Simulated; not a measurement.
## HfTc (Pm-3m): from the cell to its phonons

How does HfTc (Pm-3m) vibrate, and is this structure a minimum?

Program: an electronic-structure code. Level of theory: DFT PBEsol, scalar-relativistic, plane waves, PAW; PAW set dft+soft_1. Results are calculated unless marked as measured.

### Step 1. Set-up

It takes space group Pm-3m (No. 221, cubic). The conventional cell has a = 3.270 Å, b = 3.270 Å, c = 3.270 Å, α = 90.00°, β = 90.00°, γ = 90.00°. Nearest to Hf lie 8 Tc at 2.83 Å. Tc has 8 Hf at 2.83 Å nearest. Farther neighbours are not listed.

As a file:

```cif
data_structure
_symmetry_space_group_name_H-M 'P 1'
_symmetry_Int_Tables_number 1
_cell_length_a 3.2700
_cell_length_b 3.2700
_cell_length_c 3.2700
_cell_angle_alpha 90.000
_cell_angle_beta 90.000
_cell_angle_gamma 90.000
_cell_volume 34.97
loop_
_atom_site_label
_atom_site_type_symbol
_atom_site_fract_x
_atom_site_fract_y
_atom_site_fract_z
_atom_site_occupancy
Hf1 Hf 0.00000 0.00000 0.00000 1
Tc2 Tc 0.50000 0.50000 0.50000 1
```

### Step 2. Relaxation

Harmonic phonons are second derivatives at a point where the forces vanish, and they are wanted at zero stress, so atoms and cell are relaxed first.

input.yaml

```yaml
crystal:
  lattice:
    - [3.27, 0.0, 0.0]
    - [0.0, 3.27, 0.0]
    - [0.0, 0.0, 3.27]
  atoms:
    - { symbol: Hf, position: [0.0, 0.0, 0.0] }
    - { symbol: Tc, position: [0.5, 0.5, 0.5] }
kpoints:
  mp_grid: { grid: [14, 14, 14] }
hamiltonian:
  xc: pbesol
  pseudopotentials: { kind: paw, paw: { Hf: "soft_1/Hf.paw" }, xc_functional: pbe }
scf:
  occupations: { method: gaussian, width: 0.1 }
output:
  forces: true
  stress: true
  eigenvalues: true
relax:
  adjacent_minimum: "off"
  f_tol: 0.005
  max_steps: 80
  cell: { stress_tol: 0.05 }
```

On the command line:

```bash
$ dft run input.yaml --threads 4 --pin off --max-ram 10240MiB --backend cpu --events-out ev --progress --plain --runs-dir out
```

Numbers of over 12 decimals in the logs are rounded to 6 here.

Output:

```text
Engine: dft, aarch64-unknown-linux-gnu
Pseudopotentials: kind: paw
Pseudopotential: Hf, paw, valence charge 26, recommended cutoff 420 eV (normal), soft_1/Hf.paw
Pseudopotential: Tc, paw, valence charge 15, recommended cutoff 500 eV (normal), Tc.paw
Functional definition: PBEsol
  exchange = pbesol_x
  correlation = pbesol_c
Crystal: 2 atoms, lattice volume = 34.966 Å³
Basis set: ecut = 500 eV, 895 PW (Γ), exchange–correlation on 48×48×48 points (8 copies of the dense FFT grid, shifted against one another)
Bands: 25, of which v1, the nominal top of the filled ones, is band 21 counted from 1 (20 counted from 0)
Symmetry: 48 space group operations
Space group: Pm-3m (ITA 221), of the structure as read, at distance tolerance 3.3e-5 Å
k-points: 120 of 2744
Non-local potential: Hf, projectors of the file, l = 0: 3, l = 1: 2, l = 2: 2, l = 3: 3
Non-local potential: Tc, projectors of the file, l = 0: 3, l = 1: 3, l = 2: 2, l = 3: 2
PAW form: soft (Blöchl's): semilocal exchange-correlation on the pseudo side does not see the compensation charge
PAW frozen core: Hf, regenerated for the run's functional, and the local potential with it (the file was generated under x = pbe(κ = 0.804, μ = 0.219515), c = pbe(β = 0.066725))
PAW frozen core: Tc, regenerated for the run's functional, and the local potential with it (the file was generated under x = pbe(κ = 0.804, μ = 0.219515), c = pbe(β = 0.066725))
PAW one-centre angular grid: Hf, 590 points (default); XC on 64 Gauss nodes
PAW one-centre angular grid: Tc, 590 points (default); XC on 64 Gauss nodes
Initial density: superposition of atomic densities (chi_scale 0.1, normalization cell, long waves kept (reshape's long-wave potential 0.00 eV rms))
Initial wavefunctions: pseudopotential atomic-orbital guess
Functional: x = pbesol(κ = 0.804, μ = 0.123457), c = pbesol(β = 0.046)
SCF iter   1: F=—  HF=-20937.990416 eV  |F-HF|=—  |Δ(HF+E_count)|=         —  Δρ=9.16e-2  dr2=3.90e0  ethr=3.10e-3  ⟨swp⟩=4.8  Hψ=11192  notcnv=0
preconditioner: auto → Kerker (q_TF=auto, 2.802 Å⁻¹)  [metal: Δε(μ)=0.013 eV  Ē_g=18.950 eV  σ=0.100 eV  W_gap=0.07  n_scr=18 (ndim 8)  ℏωp=38.2 eV  f_vac=0.000  D(μ)=1.90/eV (n_scr^D=18)]
SCF iter   2: F=—  HF=-20937.478440 eV  |F-HF|=—  |Δ(HF+E_count)|=   5.12e-1  Δρ=4.50e-2  dr2=8.38e-1  ethr=3.10e-3  ⟨swp⟩=2.1  Hψ=4464  notcnv=0  defer=23
SCF iter   3: F=—  HF=-20937.343979 eV  |F-HF|=—  |Δ(HF+E_count)|=   1.34e-1  Δρ=5.57e-3  dr2=5.90e-3  ethr=2.04e-3  ⟨swp⟩=2.0  Hψ=4064  notcnv=0  defer=24
SCF iter   4: F=—  HF=-20937.341937 eV  |F-HF|=—  |Δ(HF+E_count)|=   2.04e-3  Δρ=3.78e-3  dr2=4.14e-3  ethr=1.44e-5  ⟨swp⟩=2.6  Hψ=6424  notcnv=0  defer=8
SCF iter   5: F=—  HF=-20937.339693 eV  |F-HF|=—  |Δ(HF+E_count)|=   2.24e-3  Δρ=1.27e-3  dr2=5.03e-4  ethr=1.01e-5  ⟨swp⟩=2.0  Hψ=4373  notcnv=0  defer=8
SCF iter   6: F=—  HF=-20937.339538 eV  |F-HF|=—  |Δ(HF+E_count)|=   1.55e-4  Δρ=3.94e-4  dr2=7.70e-5  ethr=1.23e-6  ⟨swp⟩=2.0  Hψ=5363  notcnv=0  defer=8
SCF iter   7: F=—  HF=-20937.339526 eV  |F-HF|=—  |Δ(HF+E_count)|=   1.19e-5  Δρ=6.18e-5  dr2=1.15e-6  ethr=1.88e-7  ⟨swp⟩=2.8  Hψ=5520  notcnv=0  defer=13
SCF iter   8: F=—  HF=-20937.339522 eV  |F-HF|=—  |Δ(HF+E_count)|=   3.65e-6  Δρ=1.54e-5  dr2=1.26e-7  ethr=2.44e-10  ⟨swp⟩=7.0  Hψ=15832  notcnv=0
SCF iter   9: F=-20937.339522 eV  HF=-20937.339522 eV  |F-HF|=2.45e-9  |Δ(HF+E_count)|=   2.15e-9  Δρ=2.26e-6  dr2=1.14e-9  ethr=2.44e-10  ⟨swp⟩=4.0  Hψ=10385  notcnv=0
SCF 1 converged in 9 iterations: F = -20937.339522 eV  dr2 = 1.14e-9
  greatest PAW one-centre occupation: 0.998 electrons in one spin orbital (limit 2), on the Hf atom at site 0 (counted from 0), in its partial waves of l = 0
relax step   1: F+E_penalty+E_count = -20937.33952234 eV  Δ(F+E_penalty+E_count) = +0.000e0 eV  max|allowed force component| = 2.235e-29 eV/Å  Δτ_max = 0.0000 Å  P = -7.388 GPa  Ω = 34.966 Å³  (9 SCF iters, dr2 threshold 1.00e-7 eV, accepted)
Crystal: 2 atoms, lattice volume = 30.274 Å³
Basis set: ecut = 500 eV, 751 PW (Γ), exchange–correlation on 48×48×48 points (8 copies of the dense FFT grid, shifted against one another)
Initial density: handed on by an earlier stage of this run
Initial wavefunctions: those handed on with the density
iter 1 solved again at ethr=3.78e-4 eV; its pass at ethr=3.10e-3 eV (dr2=1.55e-1 eV) is discarded
SCF iter   1: F=—  HF=-20937.148443 eV  |F-HF|=—  |Δ(HF+E_count)|=         —  Δρ=1.75e-2  dr2=1.55e-1  ethr=3.78e-4  ⟨swp⟩=1.2  Hψ=16305  notcnv=0
preconditioner: auto → Kerker (q_TF=auto, 2.870 Å⁻¹)  [metal: Δε(μ)=0.004 eV  Ē_g=19.075 eV  σ=0.100 eV  W_gap=0.02  n_scr=18 (ndim 8)  ℏωp=41.1 eV  f_vac=0.000  D(μ)=1.50/eV (n_scr^D=18)]
SCF iter   2: F=—  HF=-20937.130907 eV  |F-HF|=—  |Δ(HF+E_count)|=   1.75e-2  Δρ=9.24e-3  dr2=4.46e-2  ethr=3.78e-4  ⟨swp⟩=1.2  Hψ=3031  notcnv=0
SCF iter   3: F=—  HF=-20937.125178 eV  |F-HF|=—  |Δ(HF+E_count)|=   5.73e-3  Δρ=1.49e-3  dr2=2.96e-4  ethr=1.09e-4  ⟨swp⟩=2.4  Hψ=4987  notcnv=0
SCF iter   4: F=—  HF=-20937.124055 eV  |F-HF|=—  |Δ(HF+E_count)|=   1.12e-3  Δρ=9.58e-4  dr2=2.61e-4  ethr=7.21e-7  ⟨swp⟩=3.0  Hψ=6319  notcnv=0
SCF iter   5: F=—  HF=-20937.123983 eV  |F-HF|=—  |Δ(HF+E_count)|=   7.29e-5  Δρ=1.83e-4  dr2=1.24e-5  ethr=6.36e-7  ⟨swp⟩=2.0  Hψ=4849  notcnv=0
SCF iter   6: F=—  HF=-20937.123985 eV  |F-HF|=—  |Δ(HF+E_count)|=   2.67e-6  Δρ=8.71e-5  dr2=1.00e-6  ethr=3.01e-8  ⟨swp⟩=2.0  Hψ=5336  notcnv=0
SCF iter   7: F=-20937.123984 eV  HF=-20937.123984 eV  |F-HF|=8.70e-8  |Δ(HF+E_count)|=   1.55e-6  Δρ=1.62e-5  dr2=7.43e-8  ethr=4.88e-10  ⟨swp⟩=6.4  Hψ=15201  notcnv=0
SCF 2 converged in 7 iterations: F = -20937.123984 eV  dr2 = 7.43e-8
relax step   2: F+E_penalty+E_count = -20937.12398358 eV  Δ(F+E_penalty+E_count) = +2.155e-1 eV  max|allowed force component| = 2.971e-29 eV/Å  Δτ_max = 0.0000 Å  P = +26.100 GPa  Ω = 30.274 Å³  energy of the carried Pulay correction = +6.396e-4 eV  (7 SCF iters, dr2 threshold 2.00e-7 eV, rejected (line search))
Crystal: 2 atoms, lattice volume = 33.810 Å³
Basis set: ecut = 500 eV, 847 PW (Γ), exchange–correlation on 48×48×48 points (8 copies of the dense FFT grid, shifted against one another)
iter 1 solved again at ethr=3.27e-4 eV; its pass at ethr=3.10e-3 eV (dr2=1.34e-1 eV) is discarded
SCF iter   1: F=—  HF=-20937.390072 eV  |F-HF|=—  |Δ(HF+E_count)|=         —  Δρ=1.50e-2  dr2=1.36e-1  ethr=3.27e-4  ⟨swp⟩=1.1  Hψ=15199  notcnv=0
preconditioner: auto → Kerker (q_TF=auto, 2.817 Å⁻¹)  [metal: Δε(μ)=0.004 eV  Ē_g=18.820 eV  σ=0.100 eV  W_gap=0.02  n_scr=18 (ndim 8)  ℏωp=38.8 eV  f_vac=0.000  D(μ)=1.96/eV (n_scr^D=18)]
SCF iter   2: F=—  HF=-20937.376547 eV  |F-HF|=—  |Δ(HF+E_count)|=   1.35e-2  Δρ=7.77e-3  dr2=3.77e-2  ethr=3.27e-4  ⟨swp⟩=1.0  Hψ=3001  notcnv=0
SCF iter   3: F=—  HF=-20937.371854 eV  |F-HF|=—  |Δ(HF+E_count)|=   4.69e-3  Δρ=1.16e-3  dr2=3.12e-4  ethr=9.19e-5  ⟨swp⟩=2.4  Hψ=4147  notcnv=0
SCF iter   4: F=—  HF=-20937.371328 eV  |F-HF|=—  |Δ(HF+E_count)|=   5.26e-4  Δρ=7.39e-4  dr2=2.29e-4  ethr=7.60e-7  ⟨swp⟩=2.2  Hψ=5414  notcnv=0
SCF iter   5: F=—  HF=-20937.371272 eV  |F-HF|=—  |Δ(HF+E_count)|=   5.63e-5  Δρ=2.04e-4  dr2=1.51e-5  ethr=5.59e-7  ⟨swp⟩=2.0  Hψ=4862  notcnv=0
SCF iter   6: F=—  HF=-20937.371262 eV  |F-HF|=—  |Δ(HF+E_count)|=   9.64e-6  Δρ=6.85e-5  dr2=9.60e-7  ethr=3.69e-8  ⟨swp⟩=2.0  Hψ=5343  notcnv=0
SCF iter   7: F=—  HF=-20937.371261 eV  |F-HF|=—  |Δ(HF+E_count)|=   1.22e-6  Δρ=9.66e-6  dr2=1.81e-8  ethr=2.34e-9  ⟨swp⟩=2.0  Hψ=5080  notcnv=0
SCF iter   8: F=—  HF=-20937.371261 eV  |F-HF|=—  |Δ(HF+E_count)|=   2.36e-8  Δρ=2.79e-6  dr2=1.59e-9  ethr=4.41e-11  ⟨swp⟩=2.0  Hψ=5070  notcnv=0
SCF iter   9: F=—  HF=-20937.371261 eV  |F-HF|=—  |Δ(HF+E_count)|=   3.11e-9  Δρ=4.22e-7  dr2=7.27e-11  ethr=3.88e-12  ⟨swp⟩=2.0  Hψ=5037  notcnv=0
SCF iter  10: F=-20937.371261 eV  HF=-20937.371261 eV  |F-HF|=0.00e0  |Δ(HF+E_count)|=  6.91e-11  Δρ=6.55e-8  dr2=1.34e-12  ethr=1.00e-12  ⟨swp⟩=6.4  Hψ=15536  notcnv=0
the search or the solves at the SCF's close seem to have found levels that the self-consistency loop had missed (the run counts 1). By its estimate they hold under 1e-12 electrons; where the run keeps them, the occupations were computed again with them
SCF 3 converged in 10 iterations: F = -20937.371261 eV  dr2 = 1.34e-12
relax step   3: F+E_penalty+E_count = -20937.37126084 eV  Δ(F+E_penalty+E_count) = -3.174e-2 eV  max|allowed force component| = 2.090e-29 eV/Å  Δτ_max = 0.0000 Å  P = -1.191 GPa  Ω = 33.810 Å³  energy of the carried Pulay correction = +1.494e-4 eV  (10 SCF iters, accepted)
[...]
relax step   4: F+E_penalty+E_count = -20937.37203735 eV  Δ(F+E_penalty+E_count) = -7.765e-4 eV  max|allowed force component| = 2.077e-29 eV/Å  Δτ_max = 0.0000 Å  P = -0.018 GPa  Ω = 33.612 Å³  energy of the carried Pulay correction = +1.755e-4 eV  (6 SCF iters, dr2 threshold 2.00e-7 eV, accepted)
Initial wavefunctions: pseudopotential atomic-orbital guess (no wavefunctions were taken with the density)
iter 1 solved again at ethr=7.98e-10 eV; its pass at ethr=3.10e-3 eV (dr2=3.27e-7 eV) is discarded
SCF iter   1: F=—  HF=-20937.371921 eV  |F-HF|=—  |Δ(HF+E_count)|=         —  Δρ=3.77e-5  dr2=4.56e-8  ethr=7.98e-10  ⟨swp⟩=4.8  Hψ=24002  notcnv=0
preconditioner: auto → Kerker (q_TF=auto, 2.820 Å⁻¹)  [metal: Δε(μ)=0.015 eV  Ē_g=18.822 eV  σ=0.100 eV  W_gap=0.08  n_scr=18 (ndim 8)  ℏωp=39.0 eV  f_vac=0.000  D(μ)=1.72/eV (n_scr^D=18)]
SCF iter   2: F=—  HF=-20937.371910 eV  |F-HF|=—  |Δ(HF+E_count)|=   1.17e-5  Δρ=2.11e-5  dr2=2.28e-8  ethr=1.11e-10  ⟨swp⟩=2.0  Hψ=4777  notcnv=0
SCF iter   3: F=—  HF=-20937.371910 eV  |F-HF|=—  |Δ(HF+E_count)|=   4.44e-9  Δρ=1.02e-5  dr2=4.07e-9  ethr=5.57e-11  ⟨swp⟩=2.9  Hψ=6115  notcnv=0
SCF iter   4: F=—  HF=-20937.371910 eV  |F-HF|=—  |Δ(HF+E_count)|=   1.98e-9  Δρ=6.10e-7  dr2=6.33e-11  ethr=9.93e-12  ⟨swp⟩=2.0  Hψ=5343  notcnv=0
SCF iter   5: F=—  HF=-20937.371910 eV  |F-HF|=—  |Δ(HF+E_count)|=  8.73e-11  Δρ=2.39e-7  dr2=1.27e-11  ethr=1.00e-12  ⟨swp⟩=2.0  Hψ=3841  notcnv=0
SCF iter   6: F=-20937.371910 eV  HF=-20937.371910 eV  |F-HF|=0.00e0  |Δ(HF+E_count)|=    0.00e0  Δρ=3.81e-8  dr2=4.47e-13  ethr=1.00e-12  ⟨swp⟩=5.5  Hψ=13485  notcnv=0
SCF 5 converged in 6 iterations: F = -20937.371910 eV  dr2 = 4.47e-13
relax step   5: F+E_penalty+E_count = -20937.37190985 eV  Δ(F+E_penalty+E_count) = +1.275e-4 eV  max|allowed force component| = 2.892e-29 eV/Å  Δτ_max = 0.0000 Å  P = -0.028 GPa  Ω = 33.612 Å³  stress off target by 2.77e-2 GPa  SCF on the basis re-selected at this cell (its energy is not comparable with the rows above)  (6 SCF iters)
basis re-selected at this cell: Δ(F+E_penalty+E_count) = +1.275e-4 eV, ΔP = -0.010 GPa vs the last step (what re-selecting the basis moved, of the pressure what is left beyond the Pulay correction that the steps carried, after the strain that the cell walked since its last selection, with what the two solves' SCF thresholds leave and, on support functions, any second-order correction that the steps lacked; it is no m [...]
SCF converged after 6 iterations
Free energy (F): -20937.371910 eV
Harris-Foulkes:  -20937.371910 eV  (|F-HF|=0.00e0)
Internal energy: -20937.363293 eV  (E = F + TS)
E sigma→0 (E₀):  -20937.367601 eV
Entropy (-TS):   -0.008617 eV (-4.308 meV/atom)
Fermi energy:    21.002372 eV
--- Per-component energies (eV) ---
  E_band       = 29.291241
  E_kinetic    = 1038.020405
  E_local      = -7236.963692  (includes V_loc(G=0)·N_el)
  E_nonlocal   = 354.278034
  E_hartree    = 3305.652298
  E_xc         = -504.370617
  E_vxc        = -551.091119  (∫ρ·V_xc dr)
  E_paw        = -10796.775854  (= ΣΔE_a)
  E_vpaw       = -186.257034  (= ΣTr[D̂ρ^β])
  E_aug_tail   = 0.000079  (compensation charges beyond the density's cutoff)
  E_ewald      = -7098.681846
  E_core_change = 1.477901  (= ΣΔE_core)
  E_smearing   = -0.008617  (= −TS)
  E_closure    = -0.000000  (closes the sum)
  Σ components = -20937.371910   (vs F -20937.371910, Δ=0.00e0)
--- Forces (eV/Å), atoms counted from 1 ---
  atom   1  Hf     0.00000000     0.00000000     0.00000000
  atom   2  Tc     0.00000000    -0.00000000     0.00000000
  max |Σ_I F_I| component: 6.00e-29 eV/Å
--- Stress (GPa, compression-positive) ---
       -0.027746      -0.000000       0.000000
       -0.000000      -0.027746      -0.000000
        0.000000      -0.000000      -0.027746
  P = ⅓ Tr σ = -0.0277 GPa (-0.277 kbar)
--- Band table (eV; the first three rows and the last of 120) ---
  k-point 0: bands = [... 17 lower, 16.9131, 20.7497, 20.7497, 20.7497, 24.4337, 24.4337, 27.9185, 27.9185]
  k-point 1: bands = [... 17 lower, 17.0043, 20.7351, 20.7351, 20.7875, 24.2779, 24.4843, 27.3541, 27.3541]
  k-point 2: bands = [... 17 lower, 17.2613, 20.6983, 20.6983, 20.8973, 23.8444, 24.6160, 26.3599, 26.3599]
  k-point 119: bands = [... 17 lower, 19.1974, 20.1281, 20.1281, 20.1281, 22.8998, 22.8998, 28.2469, 28.2469]
--- Relaxed structure (4 steps of the walk, 3 accepted, 1 SCFs on fresh bases) ---
  F+E_penalty+E_count = -20937.37190985 eV   max|allowed force component| = 2.892e-29 eV/Å   (the final SCF, on the basis selected at the relaxed cell)
  cell:  # Å, volume = 33.6123 Å³
    - [3.227251, 0, 0.0]
    - [0, 3.227251, 0]
    - [0.0, 0.0, 3.227251]
  atoms:
    - { symbol: Hf, position: [0, 0, 0] }
    - { symbol: Tc, position: [0.500000, 0.500000, 0.500000] }
```

It took 11 s on 4 threads of Arm Neoverse V1, shared host; peak memory 0.45 GiB; 42 s of CPU time.

Relaxation path:

```tsv
step	energy less that of the first step (eV)	largest force component (eV/Å)	pressure (GPa)	volume (Å³)
1	0.0000	0.0000	-7.39	34.97
2	0.2155	0.0000	26.10	30.27
3	-0.0317	0.0000	-1.19	33.81
4	-0.0325	0.0000	-0.02	33.61
5*	-0.0324	0.0000	-0.03	33.61
```

Relaxation steps marked * repeat the geometry before them on a plane-wave basis chosen anew for their cell, so energy and pressure can jump there. Relaxation step 2 was tried and not accepted.

Forces are held to the 48 operations that the run works with; a distortion that breaks them can't arise in this run.

```tsv
conventional cell, symmetrised	before	after	change
a (Å)	3.270	3.227	-1.3 %
b (Å)	3.270	3.227	-1.3 %
c (Å)	3.270	3.227	-1.3 %
volume (Å³/atom)	17.48	16.81	-3.9 %
```

Final coordinates:

```xyz
2
Lattice="3.2273 0.0000 0.0000 0.0000 3.2273 0.0000 0.0000 0.0000 3.2273" Properties=species:S:1:pos:R:3 pbc="T T T"
Hf    0.0000    0.0000    0.0000
Tc    1.6136    1.6136    1.6136
```

Numbers from this step:

* pressure: -0.02775 GPa
* volume per atom: 16.81 Å³
* gap on the k-mesh: 0 eV

In this step the volume went from 17.48 to 16.81 Å³/atom.

### Step 3. Relaxing to small forces for the phonons

Phonons need a cell at rest on their own settings, so the relaxation is repeated with tight tolerances on forces and stress, using the mesh and the filling of the phonon run that follows.

input.yaml, the sections that differ from step 2:

```yaml
crystal:
  lattice:
    - [3.2272505072, 0.0, 0.0]
    - [0.0, 3.2272505072, 0.0]
    - [0.0, 0.0, 3.2272505072]
  atoms:
    - { symbol: Hf, position: [0.0, 0.0, 0.0] }
    - { symbol: Tc, position: [0.5, 0.5, 0.5] }
kpoints:
  mp_grid: { grid: [16, 16, 16] }
scf:
  occupations: { method: methfessel_paxton, width: 0.2 }
relax:
  adjacent_minimum: "off"
  f_tol: 0.001
  max_steps: 60
  cell: { stress_tol: 0.01 }
# hamiltonian, output: as in step 2
```

Output:

```text
[...]
Crystal: 2 atoms, lattice volume = 33.612 Å³
Basis set: ecut = 500 eV, 847 PW (Γ), exchange–correlation on 48×48×48 points (8 copies of the dense FFT grid, shifted against one another)
Bands: 25, of which v1, the nominal top of the filled ones, is band 21 counted from 1 (20 counted from 0)
Symmetry: 48 space group operations
[...]
k-points: 165 of 4096
[...]
k-point 164: bands = [... 17 lower, 19.2061, 20.1387, 20.1387, 20.1387, 22.9078, 22.9078, 28.2635, 28.2635]
--- Relaxed structure (3 steps of the walk, 2 accepted, 1 SCFs on fresh bases) ---
[...]
cell:  # Å, volume = 33.5973 Å³
    - [3.226772, 0, 0.0]
    - [0, 3.226772, 0.0]
    - [0, 0.0, 3.226772]
  atoms:
    - { symbol: Hf, position: [0, 0, 0] }
    - { symbol: Tc, position: [0.5, 0.5, 0.5] }
[key lines of the parts left out:]
SCF converged after 4 iterations
Free energy (F): -20937.369834 eV
Fermi energy:    21.009854 eV
P = ⅓ Tr σ = -0.0003 GPa (-0.003 kbar)
```

Run time: 11 s. Hardware: 4 threads; peak memory 0.48 GiB; 41 s of CPU time.

Little changed from the start: no atom moved by 0.005 Å and no cell edge by 0.1 %.

This step gave:

| Property | Result |
| --- | --- |
| pressure | -3.48e-4 GPa |
| volume per atom | 16.80 Å³ |

The forces vanish by symmetry and the pressure is 0.000 GPa, within the tolerances set. The cell now holds 16.80 Å³/atom.

(Part 1 of 2 ends here.)

[Logs are printed without paths, hosts, clocks, repeated set-up lines and the standing remarks that a program may print on its own settings, such as how far it seeks lower states.]

[Hosts, paths, dates, database ids (printed as entryN), source tags and the programs' standing remarks are cut or masked in the printed files.]
